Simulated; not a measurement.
# V_O (site 1) (+2) in a 24-atom cell of HfO2 (P2_1/c), part 2 of 2

Wanted: the geometry of V_O (site 1) at charge +2 in HfO2 (P2_1/c), and the states that it brings. We take a cell of 24 host atoms with 1 O taken out.

Plane-wave PAW DFT, r2SCAN; relaxation and single points of a defect supercell at fixed charge in a uniform background.

So far: The structure; Relaxing the atoms, r2SCAN.

## 3. Single point

Level of this step: plane-wave PAW DFT, r2SCAN; single point of a charged defect supercell on the structure relaxed with r2SCAN; PAW set soft_1.

The relaxed structure is kept and the sampling changed to a 2×2×2 shifted mesh. This run also reports how far each state near the gap is spread.

The sampling is now a 2×2×2 shifted mesh.

File qp2.point/input.yaml:

```yaml
crystal:
  checkpoint: "../qp2.relax.run"
  host: checkpoint
total_charge: 2
basis:
  ecutwfc: 500
  xc_grid: 2
hamiltonian:
  xc: r2scan
  pseudopotentials: { kind: paw, paw: { folder: soft_1 } }
kpoints:
  mp_grid: { grid: [2, 2, 2], shift: [0.5, 0.5, 0.5] }
scf:
  occupations: { method: fermi_dirac, width: 0.01 }
  max_iter: 100
output:
  forces: true
  eigenvalues: true
  charged_corrections:
    epsilon: [[5.04, 0.0, 0.14], [0.0, 5.07, 0.0], [0.14, 0.0, 4.75]]
    static_epsilon: [[20.65, 0.0, 1.35], [0.0, 18.84, 0.0], [1.35, 0.0, 15.26]]
    defect_position: [0.529578, 0.626159, 0.303898]
  eigenstates: { localisation: true }
  populations: true
  band_densities: [{ bands: [v1, v1] }, { bands: [c1, c1] }]
  write_density: true
  write_potential: true
  volumetric_format: npy
checkpoint:
  read: "../qp2.relax.run"
  write: "../qp2.point.run"
  compress: false
  write_wavefunctions: false
  write_every: 100000
```

Started as:

```bash
> dft run input.yaml --threads 4 --pin off --max-ram 7536MiB --backend cpu --events-out ev --progress --plain --runs-dir out
```

Numbers of over 12 decimals in the logs are rounded to 6 here.

Output:

```text
[...]
crystal.checkpoint: the structure is that of <dir>, a `relax` run, at its step 6: its result, under r2scan at a charge of 2 e; 23 atoms read, 0 with a starting moment; crystal.structure_sha256 for this input is
[...]
Crystal: 23 atoms, lattice volume = 276.914 Å³
Basis set: ecut = 500 eV, 7031 PW (Γ), exchange–correlation on 120×100×108 points (8 copies of the dense FFT grid, shifted against one another)
Bands: 178, of which v1, the nominal top of the filled ones, is band 148 counted from 1 (147 counted from 0)
Symmetry: 1 space group operations
[...]
k-points: 4 of 8 (time reversal used)
[...]
Stability of the state it starts from, as read at its close in the unpolarized treatment: not read negative (Ritz values of 1 − χ₀K, real part plus size of imaginary part, from 0.98 to 1.2, by its mixing steps under no symmetry)
[...]
SCF iter   8: F=-134475.349299 eV  HF=-134475.349299 eV  |F-HF|=8.73e-11  |Δ(HF+E_count)|=   1.44e-8  Δρ=3.23e-6  dr2=2.30e-8  dr2_τ=2.02e-9  ethr=3.38e-11  ⟨swp⟩=8.0  Hψ=5584  notcnv=0
SCF 1 converged in 8 iterations: F = -134475.349299 eV  dr2 = 2.30e-8
[...]
SCF converged after 8 iterations
Free energy (F): -134475.349299 eV
[...]
Internal energy: -134475.349299 eV  (E = F + TS)
E sigma→0 (E₀):  -134475.349299 eV
Fermi energy:    14.050512 eV
[...]
--- Forces (eV/Å), atoms counted from 1 ---
  atom   1  Hf    -0.12618452    -0.03204142     0.01606353
  atom   2  Hf     0.04331285    -0.01419583    -0.05612688
  [... 1 atom left out ...]
  atom   4  Hf     0.13242815    -0.10566684     0.16799042
  [... 1 atom left out ...]
  atom   6  Hf     0.17874445    -0.01799071     0.01070289
  atom   7  Hf    -0.09947455    -0.10641300    -0.21146006
  [... 2 atoms left out ...]
  atom  10  O     -0.18784394     0.04731900    -0.03407346
  [... 4 atoms left out ...]
  atom  15  O      0.08043604     0.03830770     0.04312955
  [... 1 atom left out ...]
  atom  17  O      0.06111703     0.02663431     0.10588260
  atom  18  O     -0.02180902    -0.08686995     0.21384152
  [... 1 atom left out ...]
  atom  20  O     -0.00863646    -0.02712880    -0.21198886
  atom  21  O      0.04468114     0.05327110    -0.22338932
  atom  22  O     -0.02040915     0.10474701     0.05398183
  [... 1 atom left out ...]
  max |Σ_I F_I| component: 3.30e-3 eV/Å
[...]
F Makov-Payne    = n/a  (the rows are of the electrons' constant alone; dft place-levels tells what screens the charge)
[...]
--- Band table (eV) ---
[...]
[... further k-points left out ...]
--- Löwdin populations: 23 sites ---
  site symbol       q [e]
     0     Hf     24.3594
     1     Hf     24.4087
  [... 1 atom left out ...]
     3     Hf     24.4349
  [... 1 atom left out ...]
     5     Hf     24.4157
     6     Hf     24.4248
  [... 2 atoms left out ...]
     9      O      6.6946
  [... 4 atoms left out ...]
    14      O      6.6867
  [... 1 atom left out ...]
    16      O      6.6553
    17      O      6.6627
  [... 1 atom left out ...]
    19      O      6.6535
    20      O      6.6459
    21      O      6.6661
  [... 1 atom left out ...]
  spilling = 0.002552 (of n_electrons = 296.000000)
--- Band densities, each state counted as filled ---
  window                                       electrons  max residual (eV)  cut levels
  bands: [v1, v1]                               2.000000             1.3e-9           0
  bands: [c1, c1]                               2.000000             2.2e-4           0
```

It took 20 s on 4 threads of Arm Neoverse V2, shared host; peak memory 1.5 GiB; 76 s of CPU time.

In the SCF lines HF is the Harris–Foulkes energy and dr2 the Hartree energy of the density residual, in eV; the loop may stop once dr2 is under the threshold and the program's other checks hold. Hψ counts applications of the Hamiltonian.

Under r2SCAN at a 2×2×2 shifted mesh the largest force component on this structure is 0.24 eV/Å, so it isn't at rest in these settings.

States next to the filling edge at the first k-point, on the run's own zero (eigenstates.tsv). The participation number counts the atoms that a state is spread over, of 23; bands count from 0.

| spin | band | energy (eV) | occupation | participation | largest share on | share |
| --- | --- | --- | --- | --- | --- | --- |
| both | 142 | 11.502 | 2.00 | 13.3 | O23 | 0.13 |
| both | 143 | 11.552 | 2.00 | 13.4 | O14 | 0.11 |
| both | 144 | 11.636 | 2.00 | 13.0 | O19 | 0.12 |
| both | 145 | 11.773 | 2.00 | 11.0 | O9 | 0.15 |
| both | 146 | 11.887 | 2.00 | 8.6 | O23 | 0.21 |
| both | 147 | 12.136 | 2.00 | 8.1 | O23 | 0.17 |
| both | 148 | 15.956 | 0.00 | 8.9 | Hf7 | 0.22 |
| both | 149 | 17.193 | 0.00 | 12.5 | Hf1 | 0.17 |
| both | 150 | 17.361 | 0.00 | 15.1 | Hf7 | 0.13 |
| both | 151 | 17.561 | 0.00 | 12.4 | Hf7 | 0.19 |
| both | 152 | 17.682 | 0.00 | 14.4 | Hf1 | 0.16 |

Under r2SCAN at the first k-point of a 2×2×2 shifted mesh, the highest filled state is spread over 8 of 23 atoms, and the lowest empty one, 3.82 eV above it, is spread over 9 of 23 atoms.

Löwdin populations of the atoms near the centre, and their excess over far atoms of the same element, which can also hold differences between inequivalent host sites (the log counts sites from 0):

| atom | distance from the centre (Å) | electrons | excess |
| --- | --- | --- | --- |
| O10 | 2.17 | 6.695 | 0.038 |
| Hf7 | 2.18 | 24.425 | 0.030 |
| Hf6 | 2.20 | 24.416 | 0.020 |
| Hf4 | 2.31 | 24.435 | 0.040 |
| O22 | 2.48 | 6.666 | 0.009 |
| O20 | 2.67 | 6.654 | -0.003 |
| O17 | 2.70 | 6.655 | -0.001 |
| O18 | 2.74 | 6.663 | 0.006 |

Smooth density of the highest filled band in the bc plane at fractional x = 0.530, through the centre, with atoms of Hf and O within 0.45 Å of it.

Values in Å⁻³, 11 rows by 16 columns, each cell a mean:
```
0.00 0.00 0.00 0.00 0.00 0.00 0.00 0.00 0.00 0.00 0.00 0.00 0.00 0.00 0.00 0.00
0.00 0.00 0.00 0.00 0.01 0.01 0.00 0.00 0.00 0.00 0.00 0.00 0.00 0.00 0.00 0.00
0.00 0.00 0.00 0.01 0.04 0.09 0.04 0.01 0.00 0.00 0.00 0.00 0.00 0.00 0.00 0.00
0.00 0.00 0.00 0.00 0.05 0.30 0.29 0.05 0.01 0.00 0.00 0.00 0.00 0.00 0.00 0.00
0.00 0.00 0.00 0.00 0.00 0.02 0.05 0.02 0.00 0.00 0.00 0.00 0.00 0.00 0.00 0.00
0.00 0.00 0.00 0.00 0.00 0.00 0.00 0.00 0.00 0.00 0.00 0.00 0.00 0.00 0.00 0.00
0.00 0.00 0.00 0.00 0.00 0.00 0.00 0.00 0.00 0.00 0.00 0.00 0.00 0.00 0.00 0.00
0.00 0.00 0.00 0.00 0.00 0.00 0.00 0.00 0.00 0.00 0.00 0.00 0.00 0.00 0.00 0.00
0.00 0.00 0.00 0.00 0.00 0.00 0.01 0.01 0.00 0.00 0.00 0.00 0.00 0.00 0.00 0.00
0.00 0.00 0.00 0.00 0.00 0.00 0.01 0.01 0.00 0.00 0.00 0.00 0.00 0.00 0.00 0.00
0.00 0.00 0.00 0.00 0.00 0.00 0.00 0.00 0.00 0.00 0.00 0.00 0.00 0.00 0.00 0.00
```
Columns run along b (6.7 Å), rows up along c (7.3 Å). Atoms in or near the plane, at fractional coordinates: Hf at (0.25, 0.46), Hf at (0.75, 0.96), Hf at (0.72, 0.58), O at (0.38, 0.68).

Smooth density of the lowest empty band in the bc plane at fractional x = 0.530, through the centre, with atoms of Hf and O within 0.45 Å of it.

Ten even steps from '0' (0.00 Å⁻³) to '9' (0.18 Å⁻³), each cell a mean:
```
0000000000000012210
0000000000000021010
0000000000000023000
0000000000000001000
0000000000000000000
0000000000001210000
0000000000000430000
0000100100011120000
0010210000000221000
0142110011233144100
0134201334579611100
0000111566689940000
0000120256788862000
0000010024577753100
0000000001356653100
0000000000135653100
0000000000014653100
0000000000001453100
0000000000000121000
0000000000001100000
```
Columns run along b (6.7 Å), rows up along c (7.3 Å). Atoms in or near the plane, at fractional coordinates: Hf at (0.25, 0.46), Hf at (0.75, 0.96), Hf at (0.72, 0.58), O at (0.38, 0.68).

Electrostatic potential energy in the bc plane at fractional x = 0.530, through the centre, with atoms of Hf and O within 0.45 Å of it. With pseudopotentials it is smooth inside the atoms' cores, unlike the true potential.

Ten even steps from '_' (-20 eV) to '@' (17 eV), each cell a mean:
```
@@%%**::____::**%%@@@@##--__--::__==%%
@@@@%%++::..--**%%@@@@%%**..______--##
@@@@@@%%##++**##%%@@@@@@%%**::....==##
@@@@@@@@@@%%%%%%@@@@@@@@%%%%##**++##%%
@@@@@@@@@@%%##%%@@@@%%%%%%%%%%%%####%%
@@@@@@@@@@++..--%%%%##**++**##%%++::==
**%%%%%%@@**____==%%**::....==##++..__
++##**++**##==::==%%**..______==##++::
##**--....--**##%%%%##::__..__..++%%%%
%%**..__..__::**%%@@%%++..______==%%@@
@@##::__--::__==##@@%%##++::..::++%%@@
@@%%++....::__::**%%@@%%##**++++##%%@@
@@@@%%++..____--**%%@@@@%%%%%%%%%%@@@@
@@@@@@%%**====++##%%@@@@@@@@@@@@@@@@@@
@@@@@@@@@@%%####%%@@@@@@@@@@@@@@@@@@@@
@@@@@@@@@@@@%%++**@@@@@@%%%%@@@@@@@@@@
@@%%####%%%%%%==::**@@%%####%%%%@@@@@@
@@##++====**%%**==**%%##++====##%%@@@@
%%##--____--**%%%%%%%%**::____::**%%@@
@@##--______--##@@@@%%**..__..__::##@@
```
Columns run along b (6.7 Å; values clipped at the 3rd and 97th percentile), rows up along c (7.3 Å). Atoms in or near the plane, at fractional coordinates: Hf at (0.25, 0.46), Hf at (0.75, 0.96), Hf at (0.72, 0.58), O at (0.38, 0.68).

From the caveats of place-levels on the r2SCAN run of this state at a 2×2×2 shifted mesh, each cut to its opening words:

- charge +2: it parts from the run at its places by a charge that spreads by about 1.2 Å along one vector (1.1 Å or more is wide), by its potential at epsilon [[5.04, 0, [...]
- charge +2: its alignment with the host at atomic sites is doubtful: the mean over the far sites moves by +0.0739 eV from their farther parts to their nearer, more than [...]
- charge +2: the far atoms show a dipole or second moment of the defect's charge, for which the correction takes or leaves out 0.523 eV: further moments aren't read, and [...]
- charge +2: its displacements don't fall off away from the defect: farther atoms stand 0.062 Å off the host's places

## 4. What came out

| Item | Value |
| --- | --- |
| charge | +2 |
| total moment | none, the run has no spin polarisation |
| energy gained in the first finished relaxation of this state as set up | 2.49 eV, from the randomly displaced start |
| largest displacement from the ideal sites | 0.37 Å |
| atoms nearest to the centre | O 2.17, Hf 2.18, Hf 2.20, Hf 2.31, O 2.48, O 2.67, O 2.70 Å |
| highest filled state at the first k-point | spread over 8 of 23 atoms |
| lowest empty state at the first k-point | 3.82 eV above it, spread over 9 of 23 atoms |

What this shows: At charge +2 the cell relaxes by 2.49 eV from its start (a figure that depends in part on that start) in its first finished relaxation; after the last one (r2SCAN) atoms stand up to 0.37 Å from the ideal sites; at the first k-point the highest filled state is spread over 8 of 23 atoms and the lowest empty one lies 3.82 eV above it. place-levels (r2SCAN) holds charge +2 at 0 μB, and puts (+2/+1) at 2.71 eV above the valence top, with a gap of 4.66 eV. The energy fell by 2.495 eV from the randomly displaced start; against the sites as typed, O10 ends farthest off, by 0.37 Å, once the mean shift is taken out. Against a neutral run at the same places, place-levels reads the difference in charge as wide (1.18 Å where it is widest against the cell, wide from 1.09 Å); the carrier so read can be that of either run. Keep in mind: the images are only 6.7 Å apart; r2SCAN makes the gap too small and tends to spread out bound carriers; spin–orbit coupling, which can matter with heavy atoms, is left out; force components of up to 0.24 eV/Å remain in a run at the final settings.

[Logs are printed without paths, hosts, clocks, repeated set-up lines and the standing remarks that a program may print on its own settings, such as how far it seeks lower states.]

[Hosts, paths, dates, database ids (printed as entryN), source tags and the programs' standing remarks are cut or masked in the printed files.]

[A defect's name tells the site on which it was built; relaxed atoms can leave that site.]

[For some hosts the program warned that the k-mesh of the response run may be too coarse for force constants and the static dielectric constant; such warnings are not shown here.]
